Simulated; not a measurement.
# Sensitivity of the G0W0 gap of P (layers cut from the bulk crystal)

A base run on P (layers cut from the bulk crystal), then changed inputs.

Calculated with an electronic-structure code; G0W0 on PBE, plane waves, PAW.

Report form: the programs' logs are mostly left out.

In doubt: GW ran without a cut-off Coulomb interaction for the vacuum (step 4), so the values of those runs are not to be relied on.

## (1) The starting structure

The cell holds 4 atoms: 4 P. Cell: a = 4.440 Å, b = 3.297 Å, c = 27.400 Å, α = 90.0°, β = 90.0°, γ = 90.0°. It derives from P. Vacuum lies along c.

The structure was relaxed with PBE-D3(BJ). The runs that relaxed it are not among those shown. The default PAW set here is soft_1. Its files were made with PBE. The Coulomb interaction is cut off across the vacuum.

## (2) The base run: 4×4×1 mesh, 302 empty bands, screening to 48 eV

Now the one-shot GW correction: screening in the RPA, then the self-energy of the levels asked for.

input.yaml

```yaml
crystal:
  lattice:
    - [4.4396593299, 0.0, 0.0]
    - [0.0, 3.2973472277, 0.0]
    - [0.0, 0.0, 27.4]
  atoms:
    - { symbol: P, position: [0.4175149717, 0.3983795, 0.4612761587] }
    - { symbol: P, position: [0.0824850283, 0.8983795, 0.4612761587] }
    - { symbol: P, position: [0.9175149717, 0.8983795, 0.5387238413] }
    - { symbol: P, position: [0.5824850283, 0.3983795, 0.5387238413] }
  periodic: [true, true, false]
kpoints:
  mp_grid: { grid: [4, 4, 1] }
hamiltonian:
  xc: pbe
  pseudopotentials: { kind: paw, paw: { folder: "./paw" } }
scf:
  occupations: { method: fixed }
gw:
  n_empty_bands: 302
  ecut_chi: 48.0
  qp_bands: [v2, c2]
  qp_kpoints: band_edges
  screening: { model: contour_deformation }
```

Launch:

```
$ dft run input.yaml --threads 3 --pin off --max-ram 92160MiB --backend cuda --events-out ev --progress --plain --runs-dir out --devices 1 --max-vram 13GiB
```

Wall time 24 s (1 × NVIDIA H100 80GB HBM3 (shared by 6 runs) with 3 threads of AMD EPYC 7R13 (Zen 3), shared host); peak memory 1.6 GiB; 9.6 s of CPU time.

Numbers from this step:

| Item | Value |
| --- | --- |
| bands summed | 312 |
| plane waves in the screening matrix | 309 |
| q-points in the mesh | 16 |
| G0W0 gap on the mesh | 1.254 eV |
| k of the valence top | 0, 0, 0 |
| k of the conduction bottom | 0, 0, 0 |
| starting gap on the mesh | 0.7331 eV |
| Z at the valence top | 0.6645 |
| Z at the conduction bottom | 0.6773 |
| least direct G0W0 gap on the computed points | 1.254 eV |

The gap on the mesh goes from 0.73 eV to 1.25 eV, a correction of +0.52 eV. Between the two edge states, bare exchange in place of the xc potential would open the gap by 5.13 eV, and correlation takes back 4.61 eV.

## (3) Variant: taller cell

The cell differs from the one that the last finished run ended in (c 27.400 → 39.400 Å).

input.yaml, the sections that differ from step 2:

```yaml
crystal:
  lattice:
    - [4.4396593299, 0.0, 0.0]
    - [0.0, 3.2973472277, 0.0]
    - [0.0, 0.0, 39.4]
  atoms:
    - { symbol: P, position: [0.4175149717, 0.3983795, 0.4730702221] }
    - { symbol: P, position: [0.0824850283, 0.8983795, 0.4730702221] }
    - { symbol: P, position: [0.9175149717, 0.8983795, 0.5269297779] }
    - { symbol: P, position: [0.5824850283, 0.3983795, 0.5269297779] }
  periodic: [true, true, false]
gw:
  n_empty_bands: 435
  ecut_chi: 48.0
  qp_bands: [v2, c2]
  qp_kpoints: band_edges
  screening: { model: contour_deformation }
# kpoints, hamiltonian, scf: as in step 2
```

Elapsed: 33 s, on 1 × NVIDIA H100 80GB HBM3 (shared by 6 runs) with 3 threads; peak memory 2.3 GiB; 36 s of CPU time.

The G0W0 gap on the mesh is 1.254 eV.

Against the base:

```csv
setting,base,variant
empty bands,302,435
cell height (Å),27.4,39.4
```

```
                                    quantity  variant   base
                    starting gap on the mesh    0.733  0.733
                        G0W0 gap on the mesh    1.254  1.254
least direct G0W0 gap on the computed points    1.254  1.254
                        Z at the valence top    0.664  0.665
                  Z at the conduction bottom    0.677  0.677
```

## (4) Variant: repeated sheets, Coulomb interaction not cut

The cell differs from the one that the last finished run ended in (c 39.400 → 18.100 Å).

input.yaml, the sections that differ from step 3:

```yaml
crystal:
  lattice:
    - [4.4396593299, 0.0, 0.0]
    - [0.0, 3.2973472277, 0.0]
    - [0.0, 0.0, 18.1]
  atoms:
    - { symbol: P, position: [0.4175149717, 0.3983795, 0.4413793784] }
    - { symbol: P, position: [0.0824850283, 0.8983795, 0.4413793784] }
    - { symbol: P, position: [0.9175149717, 0.8983795, 0.5586206216] }
    - { symbol: P, position: [0.5824850283, 0.3983795, 0.5586206216] }
  periodic: [true, true, true]
gw:
  n_empty_bands: 200
  ecut_chi: 48.0
  qp_bands: [v2, c2]
  qp_kpoints: band_edges
  screening: { model: contour_deformation }
# kpoints, hamiltonian, scf: as in step 3
```

It took 16 s on 1 × NVIDIA H100 80GB HBM3 (shared by 6 runs) with 3 threads; peak memory 1.3 GiB; 14 s of CPU time.

Against the base:

```
        setting               base  variant
    empty bands                302      200
cell height (Å)               27.4     18.1
Coulomb cut-off  across the vacuum     none
```

```
                                    quantity  variant   base
                    starting gap on the mesh    0.733  0.733
                        G0W0 gap on the mesh    1.228  1.254
least direct G0W0 gap on the computed points    1.228  1.254
                        Z at the valence top    0.673  0.665
                  Z at the conduction bottom    0.686  0.677
```

## (5) Results

```json
{
 "base": "1.25 eV, 24 s",
 "taller cell": "1.25 eV, 33 s",
 "repeated sheets, Coulomb interaction not cut": "1.23 eV, 16 s"
}
```

In words: Taller cell: the gap moves by +0.00 eV. The variant differs from the base in empty bands and cell height together, so the change can't be laid to one of them. Repeated sheets, Coulomb interaction not cut: the gap moves by −0.03 eV; such settings are too crude to quote. The variant differs from the base in empty bands, cell height and Coulomb cut-off together, so the change can't be laid to one of them. All runs here use a coarse mesh and modest cutoffs; they test settings and are not final values. The mesh in the plane is coarse for a sheet; gap and any exciton binding can still move on denser ones.

[Paths, hosts, dates, memory and timing lines, banners, echoed tables and standing remarks are left out of the program output.]

[Logs are printed without paths, hosts, clocks, repeated set-up lines and the standing remarks that a program may print on its own settings, such as how far it seeks lower states.]

[Runs of the session that timed out or met a known fault of the program may be left out.]

[Cells called generated may have been cut or substituted from an entry of the Crystallography Open Database or the Materials Project.]

[Hosts, paths, dates, database ids (printed as entryN), source tags and the programs' standing remarks are cut or masked in the printed files.]
